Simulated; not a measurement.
# GdMg2: parallel and opposed starts

Wanted: the moments of GdMg2 and the energy of each order that was tried.

Main program and level: unnamed code; PBEsol with U = 6 eV on Gd f; plane-wave spin-polarised DFT, collinear, default PAW files, self-consistent single point.

## 1. Set-up

The structure is cubic, space group Fd-3m (No. 227). The conventional cell has a = 8.550 Å, b = 8.550 Å, c = 8.550 Å, α = 90.00°, β = 90.00°, γ = 90.00°. Gd has 12 Mg at 3.54 Å and 4 Gd at 3.70 Å nearest. Nearest to Mg lie 6 Mg at 3.02 Å and 6 Gd at 3.54 Å. Farther neighbours are not listed.

## 2. Order 1, typed as ferro ++

The density is converged from the given moments; the state reached depends on that start.

All moments start parallel, the simplest order.

The input, input.yaml:

```yaml
crystal:
  lattice:
    - [0.0, 4.275, 4.275]
    - [4.275, 0.0, 4.275]
    - [4.275, 4.275, 0.0]
  atoms:
    - { symbol: Gd, position: [0.0, 0.0, 0.0], spin: 7.0 }
    - { symbol: Gd, position: [0.25, 0.25, 0.25], spin: 7.0 }
    - { symbol: Mg, position: [0.625, 0.625, 0.625] }
    - { symbol: Mg, position: [0.125, 0.625, 0.625] }
    - { symbol: Mg, position: [0.625, 0.625, 0.125] }
    - { symbol: Mg, position: [0.625, 0.125, 0.625] }
magnetization:
  spin_polarized: true
kpoints:
  mp_grid: { grid: [8, 8, 8] }
hamiltonian:
  xc: pbesol
  hubbard:
    sites: [{ species: Gd, l: f, u_eff: 6.0 }]
    projectors: ortho-atomic
scf:
  occupations: { method: fermi_dirac, width: 0.1 }
  lower_state_search: "off"
checkpoint:
  write: ground.run
  compress: false
  write_wavefunctions: false
  write_every: 100000
```

Run with:

```bash
$ dft run input.yaml --threads 4 --pin off --max-ram 8192MiB --backend cpu --events-out ev --progress --plain --runs-dir out
```

Numbers of over 12 decimals in the logs are rounded to 6 here.

The program printed:

```text
Engine: dft, aarch64-unknown-linux-gnu
Pseudopotentials: kind: paw
Pseudopotential: Gd, paw, valence charge 18, recommended cutoff 420 eV (normal), Gd.paw
Pseudopotential: Mg, paw, valence charge 10, recommended cutoff 420 eV (normal), Mg.paw
Functional definition: PBEsol
  exchange = pbesol_x
  correlation = pbesol_c
Crystal: 6 atoms, lattice volume = 156.257 Å³
Basis set: ecut = 420 eV, 3119 PW (Γ)
Bands: 54, of which v1, the nominal top of the filled ones, is band 38 counted from 1 (37 counted from 0)
Symmetry: 48 space group operations
Space group: Fd-3m (ITA 227), of the structure as read, at distance tolerance 5.4e-5 Å
Magnetic group: BNS 227.128 (UNI 1630), of the structure as read, at distance tolerance 5.4e-5 Å
k-points: 29 of 512
Non-local potential: Gd, projectors of the file, l = 0: 3, l = 1: 2, l = 2: 2, l = 3: 3
Non-local potential: Mg, projectors of the file, l = 0: 3, l = 1: 2, l = 2: 1
PAW form: soft (Blöchl's): semilocal exchange-correlation on the pseudo side does not see the compensation charge
PAW frozen core: Gd, regenerated for the run's functional, and the local potential with it (the file was generated under x = pbe(κ = 0.804, μ = 0.219515), c = pbe(β = 0.066725))
PAW frozen core: Mg, regenerated for the run's functional, and the local potential with it (the file was generated under x = pbe(κ = 0.804, μ = 0.219515), c = pbe(β = 0.066725))
PAW one-centre angular grid: Gd, 590 points (default); XC on 64 Gauss nodes
PAW one-centre angular grid: Mg, 110 points (default); XC on 64 Gauss nodes
Initial density: superposition of atomic densities (chi_scale 0.1, normalization cell)
Starting moments: Σ|m| = 14 μB on 2 of 6 sites
Initial wavefunctions: pseudopotential atomic-orbital guess
Functional: x = pbesol(κ = 0.804, μ = 0.123457), c = pbesol(β = 0.046)
SCF iter   1: F=—  HF=-26099.751880 eV  |F-HF|=—  |Δ(HF+E_count)|=         —  Δρ=1.95e-1 (↑1.56e-1 ↓1.95e-1)  dr2=2.36e0  dr2_m=4.41e1  M=16.887 μB ∫|m|=16.908 μB  β_m=1.00  ethr=3.10e-3  ⟨swp⟩=6.4  Hψ=11980  notcnv=0  defer=1
preconditioner: auto → Kerker (q_TF=auto, 2.419 Å⁻¹)  [metal: Δε(μ)=0.022 eV  Ē_g=6.593 eV  σ=0.100 eV  W_gap=0.05  n_scr=26 (ndim 8)  ℏωp=15.7 eV  f_vac=0.000  D(μ)=6.06/eV (n_scr^D=58)]
spin=Collinear: Kerker preconditioning applied to the charge; magnetization (m = ρ↑ − ρ↓) channel mixes plain (no charge-response kernel on spin).
SCF iter   2: F=—  HF=-26091.400867 eV  |F-HF|=—  |Δ(HF+E_count)|=    8.35e0  Δρ=2.61e-2 (↑7.06e-3 ↓2.61e-2)  dr2=1.06e0  dr2_m=2.53e-1  M=16.719 μB ∫|m|=16.759 μB  β_m=0.30  ethr=3.10e-3  ⟨swp⟩=2.5  Hψ=6655  notcnv=0  defer=76
SCF iter   3: F=—  HF=-26098.804089 eV  |F-HF|=—  |Δ(HF+E_count)|=    7.40e0  Δρ=1.35e-2 (↑1.35e-2 ↓1.29e-2)  dr2=1.07e-1  dr2_m=2.33e-1  M=16.687 μB ∫|m|=16.726 μB  β_m=1.00  ethr=1.40e-3  ⟨swp⟩=3.0  Hψ=6488  notcnv=0  defer=76
SCF iter   4: F=—  HF=-26101.181915 eV  |F-HF|=—  |Δ(HF+E_count)|=    2.38e0  Δρ=2.20e-3 (↑2.20e-3 ↓1.65e-3)  dr2=2.72e-2  dr2_m=1.23e-3  M=16.475 μB ∫|m|=16.515 μB  β_m=0.30  ethr=1.41e-4  ⟨swp⟩=3.0  Hψ=6502  notcnv=0  defer=76
SCF iter   5: F=—  HF=-26102.908844 eV  |F-HF|=—  |Δ(HF+E_count)|=    1.73e0  Δρ=2.40e-3 (↑2.40e-3 ↓1.93e-3)  dr2=9.41e-3  dr2_m=2.34e-3  M=16.419 μB ∫|m|=16.457 μB  β_m=0.30  ethr=3.59e-5  ⟨swp⟩=2.2  Hψ=5395  notcnv=0  defer=68
SCF iter   6: F=—  HF=-26103.702554 eV  |F-HF|=—  |Δ(HF+E_count)|=   7.94e-1  Δρ=1.36e-3 (↑1.36e-3 ↓1.33e-3)  dr2=1.85e-3  dr2_m=1.82e-3  M=16.398 μB ∫|m|=16.435 μB  β_m=0.30  ethr=1.24e-5  ⟨swp⟩=2.0  Hψ=5715  notcnv=0  defer=64
SCF iter   7: F=—  HF=-26104.097068 eV  |F-HF|=—  |Δ(HF+E_count)|=   3.95e-1  Δρ=1.15e-3 (↑1.15e-3 ↓1.15e-3)  dr2=5.05e-4  dr2_m=1.73e-3  M=16.364 μB ∫|m|=16.402 μB  β_m=0.30  ethr=2.43e-6  ⟨swp⟩=2.0  Hψ=5713  notcnv=0  defer=64
Mixer restart at iter 7: flushing history
spin-set hold released at iteration 7 (site moments contracting): the magnetisation degrees of freedom join the quasi-Newton model from the next iteration; the mixer history was flushed
SCF iter   8: F=—  HF=-26104.295359 eV  |F-HF|=—  |Δ(HF+E_count)|=   1.98e-1  Δρ=1.12e-3 (↑1.01e-3 ↓1.12e-3)  dr2=5.07e-4  dr2_m=1.50e-3  M=16.336 μB ∫|m|=16.373 μB  β_m=0.65  ethr=6.65e-7  ⟨swp⟩=2.0  Hψ=5673  notcnv=0  defer=61
SCF iter   9: F=—  HF=-26104.494975 eV  |F-HF|=—  |Δ(HF+E_count)|=   2.00e-1  Δρ=8.32e-4 (↑8.32e-4 ↓3.41e-4)  dr2=1.06e-3  dr2_m=4.42e-4  M=16.236 μB ∫|m|=16.272 μB  β_m=0.68  ethr=6.65e-7  ⟨swp⟩=3.0  Hψ=7041  notcnv=0  defer=57
SCF iter  10: F=—  HF=-26104.494971 eV  |F-HF|=—  |Δ(HF+E_count)|=   4.48e-6  Δρ=2.12e-4 (↑2.12e-4 ↓1.91e-4)  dr2=1.54e-4  dr2_m=4.45e-5  M=16.225 μB ∫|m|=16.261 μB  β_m=0.75  ethr=6.65e-7  ⟨swp⟩=2.0  Hψ=5694  notcnv=0  defer=57
SCF iter  11: F=—  HF=-26104.495031 eV  |F-HF|=—  |Δ(HF+E_count)|=   6.00e-5  Δρ=1.57e-4 (↑1.57e-4 ↓8.74e-5)  dr2=9.66e-5  dr2_m=1.30e-5  M=16.209 μB ∫|m|=16.244 μB  β_m=0.75  ethr=2.02e-7  ⟨swp⟩=2.0  Hψ=5087  notcnv=0  defer=57
SCF iter  12: F=—  HF=-26104.495121 eV  |F-HF|=—  |Δ(HF+E_count)|=   9.02e-5  Δρ=5.69e-5 (↑5.69e-5 ↓4.35e-5)  dr2=1.75e-5  dr2_m=2.02e-6  M=16.200 μB ∫|m|=16.236 μB  β_m=0.88  ethr=1.27e-7  ⟨swp⟩=2.0  Hψ=3975  notcnv=0  defer=57
SCF iter  13: F=—  HF=-26104.495125 eV  |F-HF|=—  |Δ(HF+E_count)|=   3.55e-6  Δρ=1.07e-5 (↑1.07e-5 ↓1.01e-5)  dr2=6.46e-7  dr2_m=7.75e-8  M=16.194 μB ∫|m|=16.230 μB  β_m=0.94  ethr=2.30e-8  ⟨swp⟩=2.1  Hψ=5127  notcnv=0  defer=57
SCF iter  14: F=-26104.495125 eV  HF=-26104.495125 eV  |F-HF|=1.01e-9  |Δ(HF+E_count)|=   1.80e-7  Δρ=1.63e-6 (↑1.23e-6 ↓1.63e-6)  dr2=1.48e-8  dr2_m=2.62e-10  M=16.193 μB ∫|m|=16.229 μB  ethr=1.32e-10  ⟨swp⟩=2.0  Hψ=7833  notcnv=0
SCF 1 converged in 14 iterations: F = -26104.495125 eV  dr2 = 1.48e-8
  greatest PAW one-centre occupation: 1.000 electrons in one spin orbital (limit 2), on the Mg atom at site 5 (counted from 0), in its partial waves of l = 0
SCF converged after 14 iterations
Magnetization: 16.1930 μB (46.0965 up, 29.9035 down)
Absolute magnetization: 16.2301 μB (∫|ρ↑−ρ↓|, with the PAW one-centre terms)
Spin contamination: 0.0569 ħ² per cell (⟨S²⟩ above its minimum at these occupations)
Per-site moments (μB) at R_I (Å): [(7.527017, 1.462165), (7.527017, 1.462165), (0.033421, 1.246939), (0.033421, 1.246939), (0.033421, 1.246939), (0.033421, 1.246939)]
Free energy (F): -26104.495125 eV
Harris-Foulkes:  -26104.495125 eV  (|F-HF|=1.01e-9)
Internal energy: -26104.273458 eV  (E = F + TS)
E sigma→0 (E₀):  -26104.384291 eV
Entropy (-TS):   -0.221667 eV (-36.944 meV/atom)
Fermi energy:    8.290445 eV
--- Per-component energies (eV) ---
  E_band       = -1562.424298
  E_kinetic    = 1109.032562
  E_local      = -10754.152523  (includes V_loc(G=0)·N_el)
  E_nonlocal   = 960.523556
  E_hartree    = 4063.921734
  E_xc         = -576.702271
  E_vxc        = -651.724281  (∫ρ·V_xc dr)
  E_hubbard    = 0.075562  (on-site DFT+U / exact-exchange correction)
  E_vhub       = -41.847216  (the Hubbard potential's part of the band-sum identity)
  E_paw        = -13813.823664  (= ΣΔE_a)
  E_vpaw       = -312.100200  (= ΣTr[D̂ρ^β])
  E_aug_tail   = -0.000011  (compensation charges beyond the density's cutoff)
  E_ewald      = -7094.706194
  E_core_change = 1.557791  (= ΣΔE_core)
  E_smearing   = -0.221667  (= −TS)
  E_closure    = 0.000000  (closes the sum)
  Σ components = -26104.495125   (vs F -26104.495125, Δ=0.00e0)
Occupation matrices written to <dir>
```

Elapsed: 10 s, on 4 threads of Arm Neoverse V1, shared host; peak memory 0.79 GiB; 38 s of CPU time.

In the SCF lines HF is the Harris–Foulkes energy and dr2 the Hartree energy of the density residual, in eV; the loop may stop once dr2 is under the threshold and the program's other checks hold. Hψ counts applications of the Hamiltonian.

Site moment by atom:

```tsv
atom	site moment (μB)
Gd1	7.53
Gd2	7.53
Mg3	0.03
Mg4	0.03
Mg5	0.03
Mg6	0.03
```

The run ends ferromagnetic, with moments up to 7.53 μB.

## 3. Start 2: antiferro +−

Now an order with opposed moments, at the same cutoff and smearing.

input.yaml: that of step 2 with these lines changed.

```diff
@@ -7,3 +7,3 @@
     - { symbol: Gd, position: [0.0, 0.0, 0.0], spin: 7.0 }
-    - { symbol: Gd, position: [0.25, 0.25, 0.25], spin: 7.0 }
+    - { symbol: Gd, position: [0.25, 0.25, 0.25], spin: -7.0 }
     - { symbol: Mg, position: [0.625, 0.625, 0.625] }
```

The program printed:

```text
[...]
Crystal: 6 atoms, lattice volume = 156.257 Å³
Basis set: ecut = 420 eV, 3119 PW (Γ)
Bands: 54, of which v1, the nominal top of the filled ones, is band 38 counted from 1 (37 counted from 0)
Symmetry: 24 space group operations
[...]
k-points: 29 of 512 (time reversal used)
[...]
Starting moments: Σ|m| = 14 μB on 2 of 6 sites
Starting magnetic order: antiferromagnet; an inversion exchanges its spin sublattices: spin-degenerate at every k-point
[...]
SCF iter   1: F=—  HF=-26099.580496 eV  |F-HF|=—  |Δ(HF+E_count)|=         —  Δρ=1.77e-1 (↑1.77e-1 ↓1.77e-1)  dr2=2.51e0  dr2_m=4.41e1  M=-0.000 μB ∫|m|=15.550 μB  β_m=1.00  ethr=3.10e-3  ⟨swp⟩=6.2  Hψ=12510  notcnv=0  defer=32
[...]
SCF iter  12: F=-26104.366891 eV  HF=-26104.366891 eV  |F-HF|=3.65e-9  |Δ(HF+E_count)|=   8.01e-7  Δρ=4.49e-6 (↑4.49e-6 ↓4.43e-6)  dr2=6.22e-8  dr2_m=1.97e-8  M=-0.000 μB ∫|m|=15.032 μB  ethr=1.32e-10  ⟨swp⟩=2.2  Hψ=9650  notcnv=0
SCF 1 converged in 12 iterations: F = -26104.366891 eV  dr2 = 6.22e-8
[...]
SCF converged after 12 iterations
Magnetization: -0.0000 μB (38.0000 up, 38.0000 down)
Absolute magnetization: 15.0315 μB (∫|ρ↑−ρ↓|, with the PAW one-centre terms)
[...]
Per-site moments (μB) at R_I (Å): [(7.283915, 1.462165), (-7.283920, 1.462165), (-1.5786237669987582e-7, 1.246939), (-1.578623765421381e-7, 1.246939), (-1.5786237656323009e-7, 1.246939), (-1.5786237689278014e-7, 1.246939)]
Free energy (F): -26104.366891 eV
[...]
Internal energy: -26104.148376 eV  (E = F + TS)
E sigma→0 (E₀):  -26104.257633 eV
Entropy (-TS):   -0.218515 eV (-36.419 meV/atom)
Fermi energy:    8.356357 eV
[...]
Occupation matrices written to <dir>
```

Elapsed: 15 s, on 4 threads; peak memory 0.77 GiB.

Site moment by atom:

```tsv
atom	site moment (μB)
Gd1	7.28
Gd2	-7.28
Mg3	0.00
Mg4	0.00
Mg5	0.00
Mg6	0.00
```

The run ends antiferromagnetic, with moments up to 7.28 μB, 21.4 meV an atom above the first run in free energy.

## 4. Order 3, typed as antiferro q=(0,0,1/2) +−+−

Wavevectors q are in fractions of the reciprocal vectors of the first cell as typed.

The cell is doubled to 12 atoms to hold this order.

input.yaml, the sections that differ from step 3:

```yaml
crystal:
  lattice:
    - [0.0, 4.275, 4.275]
    - [4.275, 0.0, 4.275]
    - [8.55, 8.55, 0.0]
  atoms:
    - { symbol: Gd, position: [0.0, 0.0, 0.0], spin: 7.0 }
    - { symbol: Gd, position: [0.0, 0.0, 0.5], spin: -7.0 }
    - { symbol: Gd, position: [0.25, 0.25, 0.125], spin: 7.0 }
    - { symbol: Gd, position: [0.25, 0.25, 0.625], spin: -7.0 }
    - { symbol: Mg, position: [0.625, 0.625, 0.3125] }
    - { symbol: Mg, position: [0.625, 0.625, 0.8125] }
    - { symbol: Mg, position: [0.125, 0.625, 0.3125] }
    - { symbol: Mg, position: [0.125, 0.625, 0.8125] }
    - { symbol: Mg, position: [0.625, 0.625, 0.0625] }
    - { symbol: Mg, position: [0.625, 0.625, 0.5625] }
    - { symbol: Mg, position: [0.625, 0.125, 0.3125] }
    - { symbol: Mg, position: [0.625, 0.125, 0.8125] }
kpoints:
  mp_grid: { grid: [8, 8, 4] }
# magnetization, hamiltonian, scf, checkpoint: as in step 3
```

The program printed:

```text
[...]
Crystal: 12 atoms, lattice volume = 312.513 Å³
Basis set: ecut = 420 eV, 6159 PW (Γ)
Bands: 108, of which v1, the nominal top of the filled ones, is band 76 counted from 1 (75 counted from 0)
Symmetry: 12 space group operations
[...]
k-points: 35 of 256
[...]
Starting moments: Σ|m| = 28 μB on 4 of 12 sites
[...]
Free energy (F): -52208.952736 eV
[...]
Internal energy: -52208.545634 eV  (E = F + TS)
E sigma→0 (E₀):  -52208.749185 eV
Entropy (-TS):   -0.407102 eV (-33.925 meV/atom)
Fermi energy:    8.305490 eV
[...]
Occupation matrices written to <dir>
[key lines of the parts left out:]
SCF converged after 14 iterations
Magnetization: 0.0000 μB (76.0000 up, 76.0000 down)
```

The job ended after 53 s (4 threads; peak memory 2.4 GiB).

Site moment by atom:

```tsv
atom	site moment (μB)
Gd1	7.48
Gd2	-7.48
Gd3	7.48
Gd4	-7.48
Mg5	0.00
Mg6	0.00
Mg7	0.00
Mg8	0.00
Mg9	0.01
Mg10	-0.01
Mg11	0.00
Mg12	0.00
```

The run ends antiferromagnetic, with moments up to 7.48 μB, 3.13 meV an atom above the first run in free energy.

## 5. Start 4: antiferro q=(0,1/2,1/2) +−+−

The density is converged from the given moments; the state reached depends on that start.

This order needs a doubled cell of 12 atoms.

This run holds the same structure in another cell (b 6.046 → 12.092 Å, c 12.092 → 10.472 Å, α 60.0 → 30.0°, β 60.0 → 54.7°).

input.yaml, the sections that differ from step 4:

```yaml
crystal:
  lattice:
    - [0.0, 4.275, 4.275]
    - [8.55, 0.0, 8.55]
    - [8.55, 4.275, 4.275]
  atoms:
    - { symbol: Gd, position: [0.0, 0.0, 0.0], spin: 7.0 }
    - { symbol: Gd, position: [0.0, 0.5, 0.0], spin: -7.0 }
    - { symbol: Gd, position: [0.25, 0.0, 0.25], spin: 7.0 }
    - { symbol: Gd, position: [0.25, 0.5, 0.25], spin: -7.0 }
    - { symbol: Mg, position: [0.625, 0.0, 0.625] }
    - { symbol: Mg, position: [0.625, 0.5, 0.625] }
    - { symbol: Mg, position: [0.125, 0.0, 0.625] }
    - { symbol: Mg, position: [0.125, 0.5, 0.625] }
    - { symbol: Mg, position: [0.625, 0.25, 0.125] }
    - { symbol: Mg, position: [0.625, 0.75, 0.125] }
    - { symbol: Mg, position: [0.625, 0.75, 0.625] }
    - { symbol: Mg, position: [0.625, 0.25, 0.625] }
kpoints:
  mp_grid: { grid: [8, 4, 8] }
# magnetization, hamiltonian, scf, checkpoint: as in step 4
```

The program printed:

```text
[...]
Free energy (F): -52208.883741 eV
[...]
Internal energy: -52208.472406 eV  (E = F + TS)
E sigma→0 (E₀):  -52208.678073 eV
Entropy (-TS):   -0.411335 eV (-34.278 meV/atom)
Fermi energy:    8.330287 eV
[...]
Occupation matrices written to <dir>
[key lines of the parts left out:]
SCF converged after 14 iterations
Magnetization: 0.0000 μB (76.0000 up, 76.0000 down)
```

Run time: 2.2 min. Hardware: 4 threads; peak memory 3.5 GiB; 7.7 min of CPU time.

The run ends antiferromagnetic, with moments up to 7.41 μB, 8.88 meV an atom above the first run in free energy.

## 6. Ranking

Lowest of the starts tried; no proof of the ground state. Ranking, by row:

```tsv
typed order	final state	order kept	energy over the lowest (meV an atom)	energy (meV a magnetic atom)	largest moment (μB)	net moment (μB a cell)	atoms
ferro ++	ferromagnetic	yes	0	0	7.527	16.19	6
antiferro q=(0,0,1/2) +-+-	antiferromagnetic	yes	3.126	9.378	7.481	0	12
antiferro q=(0,1/2,1/2) +-+-	antiferromagnetic	yes	8.876	26.63	7.414	0	12
antiferro +-	antiferromagnetic	yes	21.37	64.12	7.284	0	6
```

## 7. Check by the couplings

Couplings from a run on the lowest state (constrained moments), the nearest shells, then any above a tenth of the largest J:

```tsv
pair	distance (Å)	mean J (meV)	range within the shell (meV)
Gd–Gd	3.70	7.49	0
Gd–Gd	6.05	-0.162	0
Gd–Gd	7.09	0.00504	0
Gd–Gd	8.55	0.389	0
Gd–Gd	9.32	0.345	0
```

With E = −Σ J e·e over ordered pairs, summed pair by pair out to 10.47 Å, the orders cost (meV a magnetic atom):

```tsv
typed order	self-consistent	from the couplings
ferro ++	0.0	0.0
antiferro q=(0,0,1/2) +-+-	9.4	18.3
antiferro q=(0,1/2,1/2) +-+-	26.6	29.5
antiferro +-	64.1	68.3
```

## 8. Results

```json
{
 "lowest state found": "ferromagnetic (typed ferro ++)",
 "largest site moment in that state": "7.53 μB",
 "net moment a cell in that state": "16.2 μB",
 "next state": "antiferromagnetic, 9.38 meV a magnetic atom higher"
}
```

In words: Of the runs that finished, the ferromagnetic state from the start «ferro ++» lies lowest, with moments up to 7.53 μB, 9.4 meV a magnetic atom below the next, an antiferromagnetic state. The moments on Gd change by no more than 4 % between the orders, so they keep their size. The couplings rank the orders as the self-consistent runs do; the largest miss is 8.92 meV, on an order at 9.38 meV. These are free energies at a smearing of 0.1 eV; extrapolated to zero width the step to the next state is 4.85 meV a magnetic atom.

**Limits.** Only free energies at a smearing of 0.1 eV are compared; with states at the Fermi level the differences shift at zero width. Only 4 distinct end states were reached, which is no proof of the ground state: further patterns and wavevectors are not in the ranking. The cell is a database entry; whether it is the phase that this substance takes at low temperature was not checked, so the results belong to this structure alone. The program's own search for lower states was off in the run that this rests on. The 4f shell is half filled, so it carries no orbital moment to first order.

[Logs and program files are shortened in this print: banners, set-up blocks, solver, clock and traceback lines can be left out without a mark of their own.]

[Logs are printed without paths, hosts, clocks, repeated set-up lines and the standing remarks that a program may print on its own settings, such as how far it seeks lower states.]

[Hosts, paths, dates, database ids (printed as entryN), source tags and the programs' standing remarks are cut or masked in the printed files.]

[Where a cell is said to come from a database of computed structures, the database is the Materials Project.]
